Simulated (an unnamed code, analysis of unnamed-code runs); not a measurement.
# V_Br (site 2) (0) in a 60-atom cell of Li6MgBr8 (Fm-3m)

Wanted: the geometry of V_Br (site 2) at charge 0 in Li6MgBr8 (Fm-3m), and the states that it brings. We take a cell of 60 host atoms with 1 Br taken out.

Calculated with the unnamed code; plane-wave PAW DFT, LDA; relaxation and single points of a defect supercell.

**1. Starting point**

The cell holds 59 atoms: 24 Li, 4 Mg and 31 Br. Cell: a = 10.635 Å, b = 10.635 Å, c = 10.635 Å, α = 90.0°, β = 90.0°, γ = 90.0°. It derives from Li6MgBr8 (space group Fm-3m). Nearest the centre at fractional (0.250, 0.250, 0.750): Li2 at 2.66 Å, Li7 at 2.66 Å, Li13 at 2.66 Å, Li9 at 2.66 Å, Li21 at 2.66 Å, Li17 at 2.66 Å, Br54 at 3.76 Å, Br48 at 3.76 Å.

Screening for the image-charge correction: ε∞ = 3.52, ε0 = 11.03, from a response run on this crystal (DFPT, PBEsol) at that run's own cell.

The cell's shortest repeat is 10.6 Å.

Spin is on, and the cell's moment is fixed at 1 μB.

**2. Relaxing the atoms, LDA**

Random displacements of about 0.08 Å break the site symmetry at the start, so that the relaxation can reach a distorted minimum if there is one. Forces are taken at the zone centre alone. The electron count is odd, so at least one spin is unpaired; this run locks the moment at 1 μB.

The input, q0_M1.relax_smeared/input.yaml:

```yaml
crystal:
  lattice:
    - [10.63463671, 0.0, 0.0]
    - [0.0, 10.63463671, 0.0]
    - [0.0, 0.0, 10.63463671]
  atoms:
    - { symbol: Li, position: [0.25, 0.0, 0.25] }
    - { symbol: Li, position: [0.25, 0.5, 0.75] }
    - { symbol: Li, position: [0.75, 0.0, 0.75] }
    - { symbol: Li, position: [0.75, 0.5, 0.25] }
    - { symbol: Li, position: [0.0, 0.25, 0.25] }
    - { symbol: Li, position: [0.0, 0.75, 0.75] }
    - { symbol: Li, position: [0.5, 0.25, 0.75] }
    - { symbol: Li, position: [0.5, 0.75, 0.25] }
    - { symbol: Li, position: [0.0, 0.25, 0.75] }
    - { symbol: Li, position: [0.0, 0.75, 0.25] }
    - { symbol: Li, position: [0.5, 0.25, 0.25] }
    - { symbol: Li, position: [0.5, 0.75, 0.75] }
    - { symbol: Li, position: [0.25, 0.0, 0.75] }
    - { symbol: Li, position: [0.25, 0.5, 0.25] }
    - { symbol: Li, position: [0.75, 0.0, 0.25] }
    - { symbol: Li, position: [0.75, 0.5, 0.75] }
    - { symbol: Li, position: [0.25, 0.25, 0.0] }
    - { symbol: Li, position: [0.25, 0.75, 0.5] }
    - { symbol: Li, position: [0.75, 0.25, 0.5] }
    - { symbol: Li, position: [0.75, 0.75, 0.0] }
    - { symbol: Li, position: [0.25, 0.25, 0.5] }
    - { symbol: Li, position: [0.25, 0.75, 0.0] }
    - { symbol: Li, position: [0.75, 0.25, 0.0] }
    - { symbol: Li, position: [0.75, 0.75, 0.5] }
    - { symbol: Mg, position: [0.0, 0.0, 0.0] }
    - { symbol: Mg, position: [0.0, 0.5, 0.5] }
    - { symbol: Mg, position: [0.5, 0.0, 0.5] }
    - { symbol: Mg, position: [0.5, 0.5, 0.0] }
    - { symbol: Br, position: [0.25, 0.25, 0.25] }
    - { symbol: Br, position: [0.25, 0.75, 0.75] }
    - { symbol: Br, position: [0.75, 0.25, 0.75] }
    - { symbol: Br, position: [0.75, 0.75, 0.25] }
    - { symbol: Br, position: [0.25, 0.25, 0.75] }
    - { symbol: Br, position: [0.25, 0.75, 0.25] }
    - { symbol: Br, position: [0.75, 0.25, 0.25] }
    - { symbol: Br, position: [0.75, 0.75, 0.75] }
    - { symbol: Br, position: [0.0, 0.2470069, 0.0] }
    - { symbol: Br, position: [0.0, 0.7470069, 0.5] }
    - { symbol: Br, position: [0.5, 0.2470069, 0.5] }
    - { symbol: Br, position: [0.5, 0.7470069, 0.0] }
    - { symbol: Br, position: [0.2529931, 0.0, 0.5] }
    - { symbol: Br, position: [0.2529931, 0.5, 0.0] }
    - { symbol: Br, position: [0.7529931, 0.0, 0.0] }
    - { symbol: Br, position: [0.7529931, 0.5, 0.5] }
    - { symbol: Br, position: [0.2470069, 0.0, 0.0] }
    - { symbol: Br, position: [0.2470069, 0.5, 0.5] }
    - { symbol: Br, position: [0.7470069, 0.0, 0.5] }
    - { symbol: Br, position: [0.7470069, 0.5, 0.0] }
    - { symbol: Br, position: [0.0, 0.0, 0.7529931] }
    - { symbol: Br, position: [0.0, 0.5, 0.2529931] }
    - { symbol: Br, position: [0.5, 0.0, 0.2529931] }
    - { symbol: Br, position: [0.5, 0.5, 0.7529931] }
    - { symbol: Br, position: [0.0, 0.0, 0.2470069] }
    - { symbol: Br, position: [0.0, 0.5, 0.7470069] }
    - { symbol: Br, position: [0.5, 0.0, 0.7470069] }
    - { symbol: Br, position: [0.5, 0.5, 0.2470069] }
    - { symbol: Br, position: [0.0, 0.2529931, 0.5] }
    - { symbol: Br, position: [0.0, 0.7529931, 0.0] }
    - { symbol: Br, position: [0.5, 0.2529931, 0.0] }
    - { symbol: Br, position: [0.5, 0.7529931, 0.5] }
  supercell: [1, 1, 1]
  defects: [{ vacancy: 32 }]
basis:
  ecutwfc: 420
  xc_grid: 2
hamiltonian:
  xc: lda
kpoints:
  mp_grid: { grid: [1, 1, 1] }
magnetization:
  spin_polarized: true
  initial_magnetization: 1
  spin_locking: { lock_magnetization: hard }
scf:
  occupations: { method: fermi_dirac, width: 0.01 }
  max_iter: 60
output:
  forces: true
  charged_corrections: { epsilon: 3.52, static_epsilon: 11.03 }
relax:
  f_tol: 0.01
  max_steps: 80
  random_displacement: { amplitude: 0.08, seed: 8 }
checkpoint:
  write: "../q0_M1.relax_smeared.run"
  compress: false
  write_wavefunctions: true
  write_every: 100000
```

Launch:

```console
> dft run input.yaml --threads 4 --pin off --max-ram 7536MiB --backend cpu --events-out ev --progress --plain --runs-dir out
```

Numbers of over 12 decimals in the logs are rounded to 6 here.

What it wrote:

```text
[... repeated set-up lines and file paths are left out, and long positions are rounded to six places ...]
Engine: dft, aarch64-unknown-linux-gnu
Pseudopotentials: kind: paw
Pseudopotential: Li, paw, valence charge 3, recommended cutoff 420 eV (normal), Li.paw
Pseudopotential: Mg, paw, valence charge 10, recommended cutoff 420 eV (normal), Mg.paw
Pseudopotential: Br, paw, valence charge 7, recommended cutoff 420 eV (normal), Br.paw
Functional definition: SPW92
  exchange = slater_x
  correlation = pw_c
Crystal: 59 atoms, lattice volume = 1202.730 Å³
Basis set: ecut = 420 eV, 23583 PW (Γ), exchange–correlation on 144×144×144 points (8 copies of the dense FFT grid, shifted against one another)
Bands: 224, of which v1, the nominal top of the filled ones, is band 165 counted from 1 (164 counted from 0)
Symmetry: 1 space group operations
k-points: 1
Non-local potential: Li, projectors of the file, l = 0: 3, l = 1: 2, l = 2: 1
Non-local potential: Mg, projectors of the file, l = 0: 3, l = 1: 2, l = 2: 1
Non-local potential: Br, projectors of the file, l = 0: 2, l = 1: 2, l = 2: 2
PAW form: soft (Blöchl's): semilocal exchange-correlation on the pseudo side does not see the compensation charge
PAW frozen core: Mg, regenerated for the run's functional, and the local potential with it (the file was generated under x = pbe(κ = 0.804, μ = 0.219515), c = pbe(β = 0.066725))
PAW frozen core: Br, regenerated for the run's functional, and the local potential with it (the file was generated under x = pbe(κ = 0.804, μ = 0.219515), c = pbe(β = 0.066725))
PAW one-centre angular grid: Li, 110 points (default); XC on 64 Gauss nodes
PAW one-centre angular grid: Mg, 110 points (default); XC on 64 Gauss nodes
PAW one-centre angular grid: Br, 110 points (default); XC on 64 Gauss nodes
Initial density: superposition of atomic densities (chi_scale 0.1, normalization cell, long waves kept (reshape's long-wave potential 0.19 eV rms))
Starting moments: Σ|m| = 1 μB on 59 of 59 sites
Initial wavefunctions: pseudopotential atomic-orbital guess
Functional: x = slater, c = lda
SCF iter   1: F=—  HF=-96052.348010 eV  |F-HF|=—  |Δ(HF+E_count)|=         —  Δρ=1.82e-2 (↑1.67e-2 ↓1.82e-2)  dr2=2.30e1  dr2_m=4.02e-2  M=1.000 μB ∫|m|=1.006 μB  β_m=0.30  ethr=3.10e-3  ⟨swp⟩=7.0  Hψ=2042  notcnv=0  defer=94
preconditioner: auto → Resta (q_TF=auto, 2.198 Å⁻¹)  ε∞=3.8  [insulator: Δε(μ)=1.154 eV  Ē_g=8.773 eV  σ=0.010 eV  W_gap=1.00  n_scr=202 (ndim 8)  ℏωp=14.6 eV  f_vac=0.001  D(μ)=0.00/eV (n_scr^D=0)  ε∞_Penn≈3.8]
spin=Collinear: Resta preconditioning applied to the charge; magnetization (m = ρ↑ − ρ↓) channel mixes plain (no charge-response kernel on spin).
SCF iter   2: F=—  HF=-96047.890884 eV  |F-HF|=—  |Δ(HF+E_count)|=    4.46e0  Δρ=1.22e-2 (↑1.11e-2 ↓1.22e-2)  dr2=9.87e0  dr2_m=2.09e-2  M=1.000 μB ∫|m|=1.007 μB  β_m=0.58  ethr=3.10e-3  ⟨swp⟩=3.0  Hψ=848  notcnv=0  defer=108
SCF iter   3: F=—  HF=-96044.633274 eV  |F-HF|=—  |Δ(HF+E_count)|=    3.26e0  Δρ=2.24e-3 (↑2.12e-3 ↓2.24e-3)  dr2=3.45e-1  dr2_m=4.15e-4  M=1.000 μB ∫|m|=1.019 μB  β_m=0.78  ethr=3.00e-3  ⟨swp⟩=3.5  Hψ=686  notcnv=0  defer=108
SCF iter   4: F=—  HF=-96044.518902 eV  |F-HF|=—  |Δ(HF+E_count)|=   1.14e-1  Δρ=4.30e-4 (↑4.12e-4 ↓4.30e-4)  dr2=1.22e-2  dr2_m=1.25e-5  M=1.000 μB ∫|m|=1.023 μB  β_m=0.87  ethr=1.05e-4  ⟨swp⟩=3.0  Hψ=867  notcnv=0  defer=108
SCF iter   5: F=—  HF=-96044.521599 eV  |F-HF|=—  |Δ(HF+E_count)|=   2.70e-3  Δρ=1.05e-4 (↑9.92e-5 ↓1.05e-4)  dr2=1.11e-3  dr2_m=1.95e-6  M=1.000 μB ∫|m|=1.022 μB  β_m=0.93  ethr=3.72e-6  ⟨swp⟩=3.5  Hψ=690  notcnv=0  defer=108
SCF iter   6: F=—  HF=-96044.522467 eV  |F-HF|=—  |Δ(HF+E_count)|=   8.68e-4  Δρ=3.03e-5 (↑2.95e-5 ↓3.03e-5)  dr2=8.37e-5  dr2_m=1.37e-7  M=1.000 μB ∫|m|=1.022 μB  β_m=0.95  ethr=3.36e-7  ⟨swp⟩=2.0  Hψ=726  notcnv=0  defer=108
SCF iter   7: F=—  HF=-96044.522459 eV  |F-HF|=—  |Δ(HF+E_count)|=   8.03e-6  Δρ=7.62e-6 (↑7.62e-6 ↓7.53e-6)  dr2=4.65e-6  dr2_m=2.34e-9  M=1.000 μB ∫|m|=1.022 μB  β_m=0.97  ethr=2.54e-8  ⟨swp⟩=2.0  Hψ=669  notcnv=0  defer=108
SCF iter   8: F=-96044.522459 eV  HF=-96044.522459 eV  |F-HF|=8.69e-8  |Δ(HF+E_count)|=   2.55e-7  Δρ=2.23e-6 (↑2.23e-6 ↓2.20e-6)  dr2=3.61e-7  dr2_m=1.44e-10  M=1.000 μB ∫|m|=1.022 μB  ethr=7.60e-10  ⟨swp⟩=4.0  Hψ=1301  notcnv=0
SCF 1 converged in 8 iterations: F = -96044.522459 eV  dr2 = 3.61e-7
  greatest PAW one-centre occupation: 1.000 electrons in one spin orbital (limit 2), on the Mg atom at site 24 (counted from 0), in its partial waves of l = 0
relax step   1: F+E_penalty+E_count = -96044.52245902 eV  Δ(F+E_penalty+E_count) = +0.000e0 eV  max|allowed force component| = 5.563e-1 eV/Å  Δτ_max = 0.0000 Å  (8 SCF iters, dr2 threshold 2.50e-6 eV, accepted)
[... the SCF cycles and remarks between the steps are left out from here to the last step ...]
relax step   2: F+E_penalty+E_count = -96044.80104746 eV  Δ(F+E_penalty+E_count) = -2.786e-1 eV  max|allowed force component| = 2.652e-1 eV/Å  Δτ_max = 0.1918 Å  (6 SCF iters, dr2 threshold 1.93e-5 eV, accepted)
relax step   3: F+E_penalty+E_count = -96045.03691236 eV  Δ(F+E_penalty+E_count) = -2.359e-1 eV  max|allowed force component| = 1.496e-2 eV/Å  Δτ_max = 0.1434 Å  (6 SCF iters, dr2 threshold 4.39e-6 eV, accepted)
SCF iter   1: F=—  HF=-96045.038370 eV  |F-HF|=—  |Δ(HF+E_count)|=         —  Δρ=3.17e-4 (↑2.75e-4 ↓3.17e-4)  dr2=3.64e-3  dr2_m=1.36e-5  M=1.000 μB ∫|m|=1.023 μB  β_m=0.30  ethr=1.01e-5  ⟨swp⟩=7.0  Hψ=1298  notcnv=0  defer=108
SCF iter   2: F=—  HF=-96045.037861 eV  |F-HF|=—  |Δ(HF+E_count)|=   5.09e-4  Δρ=2.23e-4 (↑1.93e-4 ↓2.23e-4)  dr2=1.77e-3  dr2_m=7.04e-6  M=1.000 μB ∫|m|=1.023 μB  β_m=0.65  ethr=1.11e-6  ⟨swp⟩=1.0  Hψ=516  notcnv=0  defer=108
SCF iter   3: F=—  HF=-96045.037425 eV  |F-HF|=—  |Δ(HF+E_count)|=   4.36e-4  Δρ=1.90e-5 (↑1.79e-5 ↓1.90e-5)  dr2=2.12e-5  dr2_m=2.39e-8  M=1.000 μB ∫|m|=1.023 μB  β_m=0.80  ethr=5.39e-7  ⟨swp⟩=2.0  Hψ=632  notcnv=0  defer=108
SCF iter   4: F=—  HF=-96045.038285 eV  |F-HF|=—  |Δ(HF+E_count)|=   8.60e-4  Δρ=4.89e-6 (↑4.30e-6 ↓4.89e-6)  dr2=7.77e-7  dr2_m=7.17e-9  M=1.000 μB ∫|m|=1.023 μB  β_m=0.90  ethr=6.45e-9  ⟨swp⟩=2.0  Hψ=592  notcnv=0  defer=108
iter 5 did not close the SCF: its close was put off for a magnetic moment that had not settled (scf_convergence_deferred on its scf_iter line)
SCF iter   5: F=-96045.038285 eV  HF=-96045.038285 eV  |F-HF|=1.37e-9  |Δ(HF+E_count)|=   2.72e-7  Δρ=8.32e-7 (↑6.79e-7 ↓8.32e-7)  dr2=2.49e-8  dr2_m=5.23e-10  M=1.000 μB ∫|m|=1.023 μB  β_m=0.93  ethr=3.04e-11  ⟨swp⟩=5.0  Hψ=1389  notcnv=0
SCF iter   6: F=-96045.038285 eV  HF=-96045.038285 eV  |F-HF|=1.16e-10  |Δ(HF+E_count)|=   6.78e-9  Δρ=1.59e-7 (↑1.51e-7 ↓1.59e-7)  dr2=1.21e-9  dr2_m=1.28e-11  M=1.000 μB ∫|m|=1.023 μB  ethr=7.58e-12  ⟨swp⟩=1.0  Hψ=1123  notcnv=0
SCF 4 converged in 6 iterations: F = -96045.038285 eV  dr2 = 1.21e-9
relax step   4: F+E_penalty+E_count = -96045.03828536 eV  Δ(F+E_penalty+E_count) = -1.373e-3 eV  max|allowed force component| = 1.554e-3 eV/Å  Δτ_max = 0.0190 Å  (6 SCF iters, accepted)
NSCF: frozen V_eff on 1 k-points
the band table was solved once a step of the walk had ended and its energy, with any forces and stress, was formed, with the checks that follow a solve (2316 applications of the Hamiltonian). They found nothing against the state; [...]
SCF converged after 6 iterations
Stability checked in part: among states of this total moment the steps that led to this state did not find it unstable. No probe was made; neither looks for a lower state of another moment (fixed_total_moment; see scf.lower_state_search)
Magnetization: 1.0000 μB (165.0000 up, 164.0000 down)
Absolute magnetization: 1.0242 μB (∫|ρ↑−ρ↓|, with the PAW one-centre terms)
Spin contamination: 0.0009 ħ² per cell (⟨S²⟩ above its minimum at these occupations)
Per-site moments (μB) at R_I (Å): [(0.00235123, 1.094273), (0.023093, 1.088986), (0.00234992, 1.094103), [... 56 left out ...]
Free energy (F): -96045.038285 eV
Harris-Foulkes:  -96045.038285 eV  (|F-HF|=1.16e-10)
Internal energy: -96045.038285 eV  (E = F + TS)
E sigma→0 (E₀):  -96045.038285 eV
Fermi energy:    6.465121 (↑ 6.732417, ↓ 4.678111) eV
--- Per-component energies (eV) ---
  E_band       = -3904.212441
  E_kinetic    = 5026.189821
  E_local      = -16882.289682  (includes V_loc(G=0)·N_el)
  E_nonlocal   = 1824.416594
  E_hartree    = 5336.831917
  E_xc         = -8504.767554
  E_vxc        = -3778.498544  (∫ρ·V_xc dr)
  E_paw        = -68511.060438  (= ΣΔE_a)
  E_vpaw       = -767.695454  (= ΣTr[D̂ρ^β])
  E_aug_tail   = 0.000398  (compensation charges beyond the density's cutoff)
  E_ewald      = -14341.363109
  E_core_change = 7.003768  (= ΣΔE_core)
  E_smearing   = -0.000000  (= −TS)
  E_closure    = 0.000000  (closes the sum)
  Σ components = -96045.038285   (vs F -96045.038285, Δ=0.00e0)
--- Forces (eV/Å), atoms counted from 1 ---
  atom   1  Li     0.00021342     0.00063790     0.00040907
  atom   2  Li    -0.00035807     0.00091490     0.00045691
  [... 4 atoms left out ...]
  atom   7  Li    -0.00129142     0.00049603     0.00056076
  [... 1 atom left out ...]
  atom   9  Li    -0.00147006     0.00010391    -0.00025173
  [... 3 atoms left out ...]
  atom  13  Li    -0.00026557     0.00063610    -0.00004725
  [... 3 atoms left out ...]
  atom  17  Li    -0.00013647     0.00002483    -0.00076039
  [... 3 atoms left out ...]
  atom  21  Li     0.00068052    -0.00032175    -0.00034556
  [... 14 atoms left out ...]
  atom  36  Br    -0.00002180    -0.00065844    -0.00000131
  [... 3 atoms left out ...]
  atom  40  Br     0.00019800    -0.00016572     0.00005211
  [... 7 atoms left out ...]
  atom  48  Br    -0.00012473     0.00000789     0.00042019
  [... 5 atoms left out ...]
  atom  54  Br     0.00034037     0.00017791     0.00002977
  [... 5 atoms left out ...]
  max |Σ_I F_I| component: 7.91e-6 eV/Å
--- Band table (eV) ---
  k-point 0 ↑: bands = ["-70.7790", "-70.7790", "-70.7789", "-70.7788", [... 216 left out ...] "11.1617", "11.1622", "11.2485", "11.3222"]
  k-point 0 ↓: bands = ["-70.7790", "-70.7789", "-70.7788", "-70.7787", [... 216 left out ...] "11.1975", "11.1980", "11.2572", "11.3311"]
--- Relaxed structure (4 steps of the walk, 4 accepted, 0 SCFs on fresh bases) ---
  F+E_penalty+E_count = -96045.03828536 eV   max|allowed force component| = 1.554e-3 eV/Å
  atoms:
    - { symbol: Li, position: [0.249131, 0.001201, 0.249644] }
    - { symbol: Li, position: [0.249314, 0.499707, 0.749612] }
    [... 4 atoms left out ...]
    - { symbol: Li, position: [0.498762, 0.250538, 0.749642] }
    [... 1 atom left out ...]
    - { symbol: Li, position: [0.000230, 0.250620, 0.749725] }
    [... 3 atoms left out ...]
    - { symbol: Li, position: [0.249265, 0.001181, 0.749681] }
    [... 3 atoms left out ...]
    - { symbol: Li, position: [0.249174, 0.250645, -0.000897] }
    [... 3 atoms left out ...]
    - { symbol: Li, position: [0.249073, 0.250665, 0.500487] }
    [... 14 atoms left out ...]
    - { symbol: Br, position: [0.000928, 0.247991, -0.002039] }
    [... 3 atoms left out ...]
    - { symbol: Br, position: [0.251828, 0.002398, 0.501431] }
    [... 7 atoms left out ...]
    - { symbol: Br, position: [0.000991, 0.002369, 0.752334] }
    [... 5 atoms left out ...]
    - { symbol: Br, position: [0.497457, 0.002352, 0.747008] }
    [... 5 atoms left out ...]
```

Elapsed: 38 s, on 4 threads of Arm Neoverse V2, shared host; peak memory 1.6 GiB.

The steps of the relaxation:

```
step  energy less that of the first step (eV)  largest force component (eV/Å)
   1                                   0.0000                          0.5563
   2                                  -0.2786                          0.2652
   3                                  -0.5145                          0.0150
   4                                  -0.5158                          0.0016
```

The atoms that moved most (Å, from the sites as typed, ahead of the random displacement, the mean shift of all atoms taken out):

```
atom      dx      dy      dz  length
Br58  -0.019  -0.003  -0.019   0.027
Br38  -0.019   0.004   0.018   0.027
Br48   0.019   0.019  -0.004   0.027
Br44   0.003   0.019  -0.019   0.027
Br53   0.019  -0.018   0.003   0.027
Br41  -0.003  -0.018  -0.019   0.027
Br40  -0.004   0.019   0.018   0.027
Br36   0.018   0.004  -0.018   0.026
```

The largest force component ends at 0.0016 eV/Å, within the tolerance of 0.01 eV/Å. The energy fell by 0.52 eV, counted from the randomly displaced start.

Neighbours of the ideal centre at the end:

```
atom  distance (Å)
 Li7         2.646
Li13         2.646
Li17         2.649
Li21         2.654
 Li2         2.656
 Li9         2.656
Br54         3.723
Br58         3.725
Br44         3.726
Br38         3.730
Br40         3.731
Br51         3.733
Br48         3.735
Br41         3.736
Br36         3.738
Br45         3.742
```

(Continued in part 2 of 2.)

[Logs are printed without paths, hosts, clocks, repeated set-up lines and the standing remarks that a program may print on its own settings, such as how far it seeks lower states.]

[Hosts, paths, dates, database ids (printed as entryN), source tags and the programs' standing remarks are cut or masked in the printed files.]

[A defect's name tells the site on which it was built; relaxed atoms can leave that site.]

[For some hosts the program warned that the k-mesh of the response run may be too coarse for force constants and the static dielectric constant; such warnings are not shown here.]
